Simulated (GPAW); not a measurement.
# O K-edge XANES of Ta2O5 (Pmmm), part 2 of 3

Aim: the dependence of the O K near-edge features of Ta2O5 (Pmmm) on volume.

GPAW 26.7.0; X-ray absorption from dipole matrix elements to empty bands, plane-wave PAW PBE.

So far. Step 2 (Ground state of the crystal): The mesh shows a gap of only 0.28 eV, so the system is treated as a metal and the core electron is put at the Fermi level (neutral cell).

## Step 4: Spectrum with XCH, O atom 4

The holes are 5.4 Å apart. In GPAW the data set carries the hole's charge, so charge=0 means a charged cell and charge=-1 a neutral one. The excited electron is kept in the cell, where it fills the lowest empty states and screens the hole. After the field has converged, empty bands are computed with the density fixed and the dipole matrix elements are summed.

The absorber has 2 Ta at 1.84 Å (linear, site symmetry mmm).

xas.py reads:

```python
import numpy as np
from ase import Atoms
from ase.parallel import parprint, paropen
from gpaw import GPAW, PW, FermiDirac, Mixer, MixerDif, setup_paths
from gpaw.test import gen
setup_paths.insert(0, '.')
gen('O', name='fch1s', xcname='PBE', corehole=(1, 0, 1), write_xml=True)
from gpaw.mpi import world
world.barrier()

atoms = Atoms('Ta4O10',
    cell=[[-3.677, 3.897, 0],
     [-3.677, -3.897, 0],
     [3.677, 0, 6.217]],
    scaled_positions=[[0, 0, 0],
     [0.5, 0.5, 0],
     [0, 0, 0.5],
     [0.5, 0.5, 0.5],
     [0.25, 0.75, 0],
     [0.75, 0.25, 0],
     [0.75, 0.75, 0],
     [0.25, 0.25, 0],
     [0.25, 0.75, 0.5],
     [0.75, 0.25, 0.5],
     [0.3405, 0.3405, 0.681],
     [0.8405, 0.8405, 0.681],
     [0.1595, 0.1595, 0.319],
     [0.6595, 0.6595, 0.319]],
    pbc=True)
atoms.calc = calc = GPAW(legacy_gpaw=True, mode=PW(500, force_complex_dtype=True), xc='PBE', setups={6: 'fch1s'},
    kpts={'size': (4, 4, 4), 'gamma': True}, occupations=FermiDirac(0.1),
    charge=-1, mixer=Mixer(0.1, 5, 50), maxiter=150,
    convergence={'density': 0.0001, 'eigenstates': 1e-6}, txt='scf.txt')
energy = atoms.get_potential_energy() + calc.get_reference_energy()
ef = calc.get_fermi_level()
out = dict(energy=energy, fermi=ef, forces=atoms.get_forces().tolist())
parprint(f'all-electron energy {energy:.4f} eV, Fermi level {ef:.4f} eV')
ev = np.array([[calc.get_eigenvalues(k, s) for k in range(len(calc.get_ibz_k_points()))] for s in range(calc.get_number_of_spins())])
out['homo'], out['lumo'], out['counts'] = ev[ev < ef].max(), ev[ev > ef].min(), sorted(set((ev < ef).sum((0, 2)).tolist()))
out['filled'] = (ev[:, 0] < ef).sum(1).tolist()

from ase.units import Ha
from gpaw.xas import dipole_matrix_elements
nb = int(calc.get_number_of_electrons() / 2) + 129
top, nb = nb, nb + 8 + nb // 12
nscf = calc.fixed_density(kpts={'size': (5, 5, 5), 'gamma': True}, nbands=nb,
    convergence={'bands': top, 'eigenstates': 5e-3}, maxiter=60, txt='nscf.txt')
cell = atoms.cell.array
ops = [cell.T @ U.T @ np.linalg.inv(cell.T) for U in nscf.wfs.kd.symmetry.op_scc]
E = np.arange(-6, 34, 0.1)
fwhm = np.interp(E, [4, 25], [0.9, 3.5])
Y, X, zero, highest = 0, 0, 1e9, 1e9
for spin in range(nscf.get_number_of_spins()):
    wfs = nscf.wfs
    mine = wfs.bd.get_slice()  # this rank's bands
    A = dipole_matrix_elements(wfs.setups[6])
    eps = np.zeros((wfs.kd.nibzkpts, nb))
    d = np.zeros((3, A.shape[1], wfs.kd.nibzkpts, nb), complex)
    for kpt in wfs.kpt_u:
        if kpt.s == spin and 6 in kpt.P_ani:
            eps[kpt.k, mine] = kpt.eps_n * Ha
            d[:, :, kpt.k, mine] = (kpt.weight * wfs.nspins / 2) ** 0.5 * np.inner(A, kpt.P_ani[6])
    world.sum(eps)
    world.sum(d)
    T = np.einsum('amkn,bmkn->abkn', d, d.conj()).real
    T = sum(np.einsum('ai,ijkn,bj->abkn', R, T, R) for R in ops) / len(ops)
    empty = eps > ef
    zero, highest = min(zero, eps[empty].min()), min(highest, eps[:, top - 1].min())
    lines = [(eps, T, empty)] if spin == 0 else lines + [(eps, T, empty)]
for eps, T, empty in lines:
    f = np.einsum('aakn->akn', T).reshape(3, -1)
    x = eps.ravel() - zero
    w = np.interp(x, E, fwhm) / 2.35482
    g = np.exp(-0.5 * ((E[:, None] - x) / w) ** 2) / (w * (2 * np.pi) ** 0.5)
    Y = Y + (f * empty.ravel()) @ g.T
    X = X + (f * ~empty.ravel()) @ g.T
out.update(E=E.round(2).tolist(), xas=Y.tolist(), xes=X.tolist(), zero=zero, valid=highest - zero, nk=len(eps), nb=nb)
for i in range(0, len(E), 10):
    parprint(f'{E[i]:7.2f}', *(f'{v:10.3e}' for v in Y[:, i]))
import json
with paropen('out.json', 'w') as f:
    json.dump(out, f)
```

On the command line:

```bash
> OMP_NUM_THREADS=1 mpirun -n 4 gpaw python xas.py
```

Numbers of over 12 decimals in the logs are rounded to 6 here.

Log:

```text
Input parameters:
  charge: -1
  convergence: {density: 0.0001,
                eigenstates: 1e-06}
  kpts: {gamma: True,
         size: (4, 4, 4)}
  maxiter: 150
  mixer: {backend: pulay,
          beta: 0.1,
          method: separate,
          nmaxold: 5,
          weight: 50}
  mode: {ecut: 500.0,
         force_complex_dtype: True,
         name: pw}
  occupations: {fixmagmom: False,
                name: fermi-dirac,
                width: 0.1}
  setups: {6: fch1s}
  xc: PBE

Initialize ...

[... PAW data sets ...]

Reference energy: -1716543.489683  # eV

Spin-paired calculation

[... convergence settings ...]
Symmetries present (total): 4
  [... symmetry matrices ...]

64 k-points: 4 x 4 x 4 Monkhorst-Pack grid + [1/8,1/8,1/8]
18 k-points in the irreducible part of the Brillouin zone
       k-points in crystal coordinates                weights
   0:     0.00000000    0.00000000    0.00000000          1/64
   1:     0.00000000    0.00000000    0.25000000          2/64
   2:     0.00000000    0.00000000    0.50000000          1/64
   3:     0.25000000   -0.25000000    0.00000000          2/64
   4:     0.25000000   -0.25000000    0.25000000          4/64
   5:     0.25000000   -0.25000000    0.50000000          2/64
   6:     0.25000000    0.00000000    0.00000000          8/64
   7:     0.25000000    0.00000000    0.50000000          8/64
   8:     0.25000000    0.25000000   -0.25000000          2/64
   9:     0.25000000    0.25000000    0.25000000          2/64
          ...
  17:     0.50000000    0.50000000    0.50000000          1/64

Wave functions: Plane wave expansion
  Cutoff energy: 500.000 eV
  Number of coefficients (min, max): 4513, 4546
  Pulay-stress correction: 0.000000 eV/Ang^3 (de/decut=0.000000)
  Using FFTW library
  Wavefunction extrapolation:
    Improved wavefunction reuse through dual PAW basis

Occupation numbers: Fermi-Dirac:
  width: 0.1000  # eV

Eigensolver
   Davidson(niter=2)

Densities:
  Coarse grid: 40*40*40 grid
  Fine grid: 80*80*80 grid
  Total Charge: 0.000000

Density mixing:
  Method: separate
  Backend: pulay
  Linear mixing parameter: 0.1
  old densities: 5
  Width of damping distribution: 1.1
  Damping of long wavelength oscillations: 50

[... Hamiltonian set-up ...]
Number of atoms: 14
Number of atomic orbitals: 92
Number of bands in calculation: 72
Number of valence electrons: 113
Bands to converge: occupied

... initialized

Initializing position-dependent things.

Density initialized from atomic densities
Creating initial wave functions:
  72 bands from LCAO basis set

             O     O  O
                 Ta        Ta

             O  O     O
              O
        O    Ta  O    Ta
            O

Atomic positions and initial magnetic moments

Positions:
   0 Ta     0.000000    0.000000    0.000000    ( 0.0000,  0.0000,  0.0000)
   1 Ta    -3.677000    0.000000    0.000000    ( 0.0000,  0.0000,  0.0000)
   2 Ta     1.838500    0.000000    3.108500    ( 0.0000,  0.0000,  0.0000)
   3 Ta    -1.838500    0.000000    3.108500    ( 0.0000,  0.0000,  0.0000)
   4 O     -3.677000   -1.948500    0.000000    ( 0.0000,  0.0000,  0.0000)
   5 O     -3.677000    1.948500    0.000000    ( 0.0000,  0.0000,  0.0000)
   6 O     -5.515500   -0.000000    0.000000    ( 0.0000,  0.0000,  0.0000)
[...]
11 O     -3.677000   -0.000000    4.233777    ( 0.0000,  0.0000,  0.0000)
  12 O      0.000000   -0.000000    1.983223    ( 0.0000,  0.0000,  0.0000)
  13 O     -3.677000   -0.000000    1.983223    ( 0.0000,  0.0000,  0.0000)

Unit cell:
           periodic     x           y           z      points  spacing
  1. axis:    yes   -3.677000    3.897000    0.000000    40     0.1228
  2. axis:    yes   -3.677000   -3.897000    0.000000    40     0.1228
  3. axis:    yes    3.677000    0.000000    6.217000    40     0.1554

  Lengths:   5.357886   5.357886   7.222978
  Angles:  110.448388 110.448388  93.327575

Effective grid spacing dv^(1/3) = 0.1407

iter:   1  -160.883844
iter:   2  -149.826900   -0.76  -0.91
iter:   3  -139.369298   +0.05  -1.01
iter:   4  -139.071909   -1.36  -1.39
iter:   5  -139.060823   -1.30  -1.39
iter:   6  -138.869190   -1.87  -1.56
iter:   7  -138.653677   -1.55  -1.71
iter:   8  -138.613589   -2.73  -2.16
iter:   9  -138.606176c  -3.44  -2.45
iter:  10  -138.601282c  -3.29  -2.56
iter:  11  -138.601102c  -4.65  -2.79
iter:  12  -138.600961c  -4.65  -2.93
iter:  13  -138.600724c  -5.35  -3.18
iter:  14  -138.600462c  -4.56  -3.27
iter:  15  -138.600442c  -5.69  -3.76
iter:  16  -138.600401c  -5.90  -3.91
iter:  17  -138.600392c  -6.58c -3.98
iter:  18  -138.600374c  -6.68c -4.06c

Converged after 18 iterations.

Dipole moment: (-0.446432, -0.000000, 0.000000) |e|*Ang

Energy contributions relative to reference atoms: (reference = -1716543.489683)

Kinetic:       +143.279022
Potential:     -162.234750
External:        +0.000000
XC:            -120.127632
Entropy (-ST):   -0.161097
Local:           +0.563534
SIC:             +0.000000
--------------------------
Free energy:   -138.680923
Extrapolated:  -138.600374

Showing only first 2 kpts
 Kpt  Band  Eigenvalues  Occupancy
  0    54      4.87055    2.00000
  0    55      5.07411    2.00000
  0    56      6.85146    1.91083
  0    57      7.19300    0.82641

  1    54      4.85790    2.00000
  1    55      5.02390    2.00000
  1    56      7.13676    1.10544
[...]
Fermi level: 7.15793

No gap
No difference between direct/indirect transitions

Forces in eV/Ang:
  0 Ta   -5.48035    0.00000    0.00000
  1 Ta    5.48035    0.00000    0.00000
  2 Ta   -0.00000    0.00000    0.70854
  3 Ta   -0.00000    0.00000   -0.70854
  4 O    -0.00000   -0.00000    0.00000
  5 O    -0.00000    0.00000    0.00000
  6 O     0.00000    0.00000    0.00000
[...]
11 O     0.60051   -0.00000    0.40125
 12 O     0.60051    0.00000   -0.40125
 13 O    -0.60051    0.00000   -0.40125
Scalar-relativistic atomic PBE calculation for O (Oxygen, Z=8)
Core hole in 1s state (1s occupation: 1.0)
300 radial gridpoints.
|------------------------------------------------|
|------------------------------------------------|
[... the atom generator's iteration count ...]

Energy contributions:
-------------------------
Kinetic:      +54.482386
XC:            -6.221029
Potential:   -102.872811
-------------------------
Total:        -54.611454

state      eigenvalue         ekin         rmax
-----------------------------------------------
1s^1.0 :   -21.894578    30.998381        0.126
2s^2.0 :    -1.608483     4.112072        0.796
2p^4.0 :    -1.062351     3.814965        0.685
-----------------------------------------------
(units: Bohr and Hartree)

Generating PAW setup
Kinetic energy of the core from tauc = 31.023928
Cutoffs:
rc(s)=1.300
rc(p)=1.130
rc(d)=1.170
rc(vbar)=1.300
rc(comp)=1.260
rc(nct)=1.300

Kinetic energy of the core states: 30.998381
Charge: 1.0
Core electrons: 1.0
Valence electrons: 6.0
Pseudo-core charge: 0.000187
Shape function alpha=6.299
Pseudo-electron charge 5.288669
state    eigenvalue         norm
--------------------------------
2s(2) :    -1.608483     1.066038
*s    :    -0.608483
2p(4) :    -1.062351     0.789101
*p    :    -0.062351
*d    :     0.000000
--------------------------------

Diagonalizing with gridspacing h=0.050

state   all-electron     PAW
-------------------------------
2s:      -1.608483    -1.609927
2p:      -1.062351    -1.068630
*d:                   -0.061610
*f:                   -0.013338
-------------------------------
<dir> UserWarning: Initial realspace grid (28,28,40) inconsistent with symmetries.
  warnings.warn(
<dir> UserWarning: Using symmetrized grid: (40,40,40).

  warnings.warn('Using symmetrized grid: ({},{},{}).\n'.format(*N_c))
<dir> UserWarning: Initial realspace grid (28,28,40) inconsistent with symmetries.
  warnings.warn(
<dir> UserWarning: Initial realspace grid (28,28,40) inconsistent with symmetries.
  warnings.warn(
<dir> UserWarning: Using symmetrized grid: (40,40,40).

  warnings.warn('Using symmetrized grid: ({},{},{}).\n'.format(*N_c))
<dir> UserWarning: Initial realspace grid (28,28,40) inconsistent with symmetries.
  warnings.warn(
<dir> UserWarning: Using symmetrized grid: (40,40,40).

  warnings.warn('Using symmetrized grid: ({},{},{}).\n'.format(*N_c))
<dir> UserWarning: Using symmetrized grid: (40,40,40).

  warnings.warn('Using symmetrized grid: ({},{},{}).\n'.format(*N_c))
all-electron energy -1716682.0901 eV, Fermi level 7.1579 eV
[...]
31.00  1.614e-05  4.094e-05  3.343e-05
  32.00  1.744e-05  5.353e-05  4.071e-05
  33.00  2.025e-05  6.037e-05  5.121e-05
```

Run time: 2.1 min. Hardware: 4 MPI ranks of AMD EPYC 9R14 (Zen 4), shared host; peak memory 0.58 GiB.

The O K spectrum, O atom 4, excited-electron core hole (neutral cell) (energy from the lowest empty level; intensity scaled to a mean of 1 over the first 20 eV; polarised curves are means over the symmetry-equivalent atoms):

```tsv
E (eV)	isotropic	ε ∥ x	ε ∥ y	ε ∥ z
-2.0	0.00	0.00	0.00	0.00
-1.0	0.00	0.00	0.00	0.01
0.0	0.42	0.01	0.06	1.19
1.0	0.72	0.02	0.40	1.75
2.0	0.92	0.02	1.46	1.28
3.0	1.79	0.01	2.49	2.86
4.0	0.70	0.00	1.44	0.64
5.0	0.20	0.02	0.46	0.14
6.0	0.34	0.25	0.25	0.53
7.0	1.00	0.89	0.88	1.24
8.0	1.41	2.38	0.60	1.25
9.0	1.08	1.81	0.87	0.55
10.0	1.29	2.49	0.84	0.54
11.0	1.43	2.99	0.58	0.73
12.0	1.34	2.92	0.61	0.47
13.0	1.51	3.41	0.82	0.31
14.0	1.44	2.77	1.12	0.42
15.0	1.04	1.34	1.07	0.71
16.0	0.74	0.53	0.75	0.94
17.0	0.67	0.31	0.58	1.10
18.0	0.77	0.32	0.64	1.34
19.0	0.83	0.35	0.74	1.40
20.0	0.78	0.34	0.88	1.13
21.0	0.77	0.34	1.15	0.83
22.0	0.78	0.32	1.35	0.66
23.0	0.69	0.28	1.23	0.55
24.0	0.52	0.23	0.86	0.46
25.0	0.39	0.20	0.52	0.44
26.0	0.35	0.19	0.34	0.51
27.0	0.37	0.20	0.26	0.64
28.0	0.39	0.22	0.24	0.71
29.0	0.39	0.23	0.30	0.65
30.0	0.42	0.25	0.45	0.55
31.0	0.50	0.27	0.67	0.55
32.0	0.61	0.29	0.88	0.67
```

Main maxima below 24 eV (height): 3.1 eV (1.83), 8.0 eV (1.41), 10.8 eV (1.44), 13.4 eV (1.55) and 18.9 eV (0.83). A K edge sees empty p states; the first features are O p mixed into the empty d states of the Ta neighbours, and the broad ones above probably into the cations' higher empty bands.

The total-energy difference is 538.03 eV. One term is added: -8.91 eV, since the hole is spin-paired here and a spin-polarised one costs that much less in the free atom (computed apart). The photon energy is then 529.12 eV. The functional leaves an error of a few eV in such absolute values.

## Step 5: Reference energy of the supercell

The cell changes for the next run, so it gets a reference energy of its own.

The cell differs from the one that the last finished run ended in (a 5.358 → 5.249 Å, b 5.358 → 5.249 Å, c 7.223 → 7.076 Å).

scf.py reads:

```python
import numpy as np
from ase import Atoms
from ase.parallel import parprint, paropen
from gpaw import GPAW, PW, FermiDirac, Mixer, MixerDif, setup_paths
from gpaw.test import gen
setup_paths.insert(0, '.')
gen('O', name='nch1s', xcname='PBE', corehole=(1, 0, 0), write_xml=True)
from gpaw.mpi import world
world.barrier()

atoms = Atoms('Ta4O10',
    cell=[[-3.60193812, 3.81744707, 0],
     [-3.60193812, -3.81744707, 0],
     [3.60193812, 0, 6.09008684]],
    scaled_positions=[[0, 0, 0],
     [0.5, 0.5, 0],
     [0, 0, 0.5],
     [0.5, 0.5, 0.5],
     [0.25, 0.75, 0],
     [0.75, 0.25, 0],
     [0.75, 0.75, 0],
     [0.25, 0.25, 0],
     [0.25, 0.75, 0.5],
     [0.75, 0.25, 0.5],
     [0.3405, 0.3405, 0.681],
     [0.8405, 0.8405, 0.681],
     [0.1595, 0.1595, 0.319],
     [0.6595, 0.6595, 0.319]],
    pbc=True)
atoms.calc = calc = GPAW(legacy_gpaw=True, mode=PW(500, force_complex_dtype=True), xc='PBE', setups={6: 'nch1s'},
    kpts={'size': (4, 4, 4), 'gamma': True}, occupations=FermiDirac(0.1),
    charge=0, mixer=Mixer(0.1, 5, 50), maxiter=150,
    convergence={'density': 0.0001, 'eigenstates': 1e-6}, txt='scf.txt')
energy = atoms.get_potential_energy() + calc.get_reference_energy()
ef = calc.get_fermi_level()
out = dict(energy=energy, fermi=ef, forces=atoms.get_forces().tolist())
parprint(f'all-electron energy {energy:.4f} eV, Fermi level {ef:.4f} eV')
ev = np.array([[calc.get_eigenvalues(k, s) for k in range(len(calc.get_ibz_k_points()))] for s in range(calc.get_number_of_spins())])
out['homo'], out['lumo'], out['counts'] = ev[ev < ef].max(), ev[ev > ef].min(), sorted(set((ev < ef).sum((0, 2)).tolist()))
out['filled'] = (ev[:, 0] < ef).sum(1).tolist()
import json
with paropen('out.json', 'w') as f:
    json.dump(out, f)
```

On the command line:

```bash
> OMP_NUM_THREADS=1 mpirun -n 4 gpaw python scf.py
```

Log:

```text
Input parameters:
  convergence: {density: 0.0001,
                eigenstates: 1e-06}
  kpts: {gamma: True,
         size: (4, 4, 4)}
  maxiter: 150
  mixer: {backend: pulay,
          beta: 0.1,
          method: separate,
          nmaxold: 5,
          weight: 50}
  mode: {ecut: 500.0,
         force_complex_dtype: True,
         name: pw}
  occupations: {fixmagmom: False,
                name: fermi-dirac,
[...]
<dir> UserWarning: Initial realspace grid (28,28,40) inconsistent with symmetries.
  warnings.warn(
<dir> UserWarning: Initial realspace grid (28,28,40) inconsistent with symmetries.
  warnings.warn(
<dir> UserWarning: Using symmetrized grid: (40,40,40).

  warnings.warn('Using symmetrized grid: ({},{},{}).\n'.format(*N_c))
<dir> UserWarning: Using symmetrized grid: (40,40,40).

  warnings.warn('Using symmetrized grid: ({},{},{}).\n'.format(*N_c))
all-electron energy -1717218.8399 eV, Fermi level 6.6947 eV
[key lines of the parts left out:]
Converged after 16 iterations.
Dipole moment: (-0.000000, 0.000000, -0.000000) |e|*Ang
Free energy:   -120.559763
Fermi level: 6.69471
```

It took 45 s on 4 MPI ranks; peak memory 0.38 GiB.

Reference energy: -1717218.840 eV with the cores included.

## Step 6: Spectrum with XCH, O atom 4

Shorter bonds are expected to push antibonding states and scattering resonances up, and longer ones down; the cell is scaled to test that.

Changed against the first core-hole run: volume scale from 1 to 0.94.

Changes to xas.py since step 4:

```diff
@@ -11,5 +11,5 @@
 atoms = Atoms('Ta4O10',
-    cell=[[-3.677, 3.897, 0],
-     [-3.677, -3.897, 0],
-     [3.677, 0, 6.217]],
+    cell=[[-3.60193812, 3.81744707, 0],
+     [-3.60193812, -3.81744707, 0],
+     [3.60193812, 0, 6.09008684]],
     scaled_positions=[[0, 0, 0],
@@ -43,3 +43,3 @@
 from gpaw.xas import dipole_matrix_elements
-nb = int(calc.get_number_of_electrons() / 2) + 129
+nb = int(calc.get_number_of_electrons() / 2) + 123
 top, nb = nb, nb + 8 + nb // 12
```

On the command line:

```bash
> OMP_NUM_THREADS=1 mpirun -n 4 gpaw python xas.py
```

Log:

```text
Input parameters:
  charge: -1
  convergence: {density: 0.0001,
                eigenstates: 1e-06}
  kpts: {gamma: True,
         size: (4, 4, 4)}
  maxiter: 150
  mixer: {backend: pulay,
          beta: 0.1,
          method: separate,
          nmaxold: 5,
          weight: 50}
  mode: {ecut: 500.0,
         force_complex_dtype: True,
         name: pw}
  occupations: {fixmagmom: False,
[...]
warnings.warn('Using symmetrized grid: ({},{},{}).\n'.format(*N_c))
<dir> UserWarning: Initial realspace grid (28,28,40) inconsistent with symmetries.
  warnings.warn(
<dir> UserWarning: Using symmetrized grid: (40,40,40).

  warnings.warn('Using symmetrized grid: ({},{},{}).\n'.format(*N_c))
all-electron energy -1716680.6628 eV, Fermi level 8.0253 eV
[...]
32.00  1.448e-05  3.963e-05  3.291e-05
  33.00  1.551e-05  5.289e-05  3.863e-05
[key lines of the parts left out:]
Converged after 16 iterations.
Dipole moment: (-0.436086, 0.000000, -0.000000) |e|*Ang
Free energy:   -137.247945
Fermi level: 8.02532
```

It took 2.1 min on 4 MPI ranks; peak memory 0.56 GiB; 8.4 min of CPU time.

```tsv
E (eV)	first run	this run
-2.0	0.00	0.00
-1.0	0.00	0.00
0.0	0.42	0.42
1.0	0.72	0.67
2.0	0.92	0.82
3.0	1.79	1.51
4.0	0.70	1.13
5.0	0.20	0.36
6.0	0.34	0.23
7.0	1.00	0.77
8.0	1.41	1.09
9.0	1.08	1.27
10.0	1.29	1.07
11.0	1.43	1.31
12.0	1.34	1.38
13.0	1.51	1.46
14.0	1.44	1.54
15.0	1.04	1.30
16.0	0.74	0.93
17.0	0.67	0.70
18.0	0.77	0.71
19.0	0.83	0.82
20.0	0.78	0.83
21.0	0.77	0.79
22.0	0.78	0.79
23.0	0.69	0.77
24.0	0.52	0.64
25.0	0.39	0.47
26.0	0.35	0.37
27.0	0.37	0.34
28.0	0.39	0.37
29.0	0.39	0.39
30.0	0.42	0.39
31.0	0.50	0.41
32.0	0.61	0.48
```

The scaled spectrum changes by 16 % r.m.s. A shift of +0.4 eV leaves 9 %. The highest intensity below 16 eV goes from 3.1 eV (1.83) to 3.4 eV (1.89).

The photon energy of the zero moves by +0.14 eV.

(Part 2 of 3 ends here.)

[Banner, clock and machine lines of the logs are left out without a mark of their own.]

[Logs are printed without paths, hosts, clocks, repeated set-up lines and the standing remarks that a program may print on its own settings, such as how far it seeks lower states.]

[Hosts, paths, dates, database ids (printed as entryN), source tags and the programs' standing remarks are cut or masked in the printed files.]

[Lists of maxima count a maximum above −3 eV only where it reaches 4 % of the highest in the window and stands out from its surroundings by 2 % of it (1.5 % where it reaches 55 %); shoulders and weaker maxima are passed over, and of the rest the first, up to two pre-edge ones and the few strongest are named.]
